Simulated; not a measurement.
Records of electronic-structure calculations.

Hybrid functionals on glassy nearly rigid 77ZrO2-23SiO2 (mol %) at 1800 K (90 atoms). The cell holds 90 atoms: 23 Zr, 7 Si and 60 O. Its edges and angles: a = 10.716 Å, b = 10.716 Å, c = 10.716 Å, α = 90.0°, β = 90.0°, γ = 90.0°. 90 atoms (23 Zr, 7 Si, 60 O) placed at random at 4.39 g/cm^3, melted at 4000 K for 10 ps at fixed volume with the Morse and Coulomb pair potential with partial charges (Pedone, Malavasi, Menziani, Cormack and Segre, J. Phys. Chem. B 110, 11780 (2006)). Snapshot at the end of a hold of 10 ps at 1800 K and fixed volume. The calculation used Kohn-Sham DFT, PBE, PAW (set soft_2), plane waves (and 6 further levels or steps), with cutoff 420 eV, 1×1×1 k-mesh, Fermi-Dirac occupations, smearing width 0.155 eV, threads 4, repeats 1×1×1, PAW set soft 2 in one of its runs. The free energy per atom is -1498.2148 eV/atom, the pressure is -1.812 GPa and the r.m.s. force component is 1.891 eV/Å. The spacing of highest filled and lowest empty level is 2.667 eV and the wall time of the 8 DFT runs is 26 min. It took 8 runs, 26 min in all on 4 threads of Arm Neoverse V2, shared host (the runs of this entry). In order of size, the gap is 2.60 eV (LDA), 2.64 eV (PBEsol), 2.67 eV (PBE), 3.08 eV (r2SCAN), 4.14 eV (HSE06), 4.46 eV (B3LYP) and 4.91 eV (PBE0). Among the changes of functional, dispersion, potentials or spin set against this reference, functional PBE0 moves the forces most, by 177 meV/Å r.m.s. (9.4 %). One k-point samples the zone, so gaps and level spacings can miss the band edges. Filled and empty levels are parted by 2.67 eV (at Γ alone); a semilocal functional tends to put such gaps too low. In a disordered cell it changes from sample to sample, and tail or defect levels can set it. The pressure of -1.8 GPa is that of one thermal frame, in which the classical model's bond lengths enter as well as the volume, without the kinetic term.

[Hosts, paths, dates, database ids (printed as entryN), source tags and the programs' standing remarks are cut or masked in the printed files.]
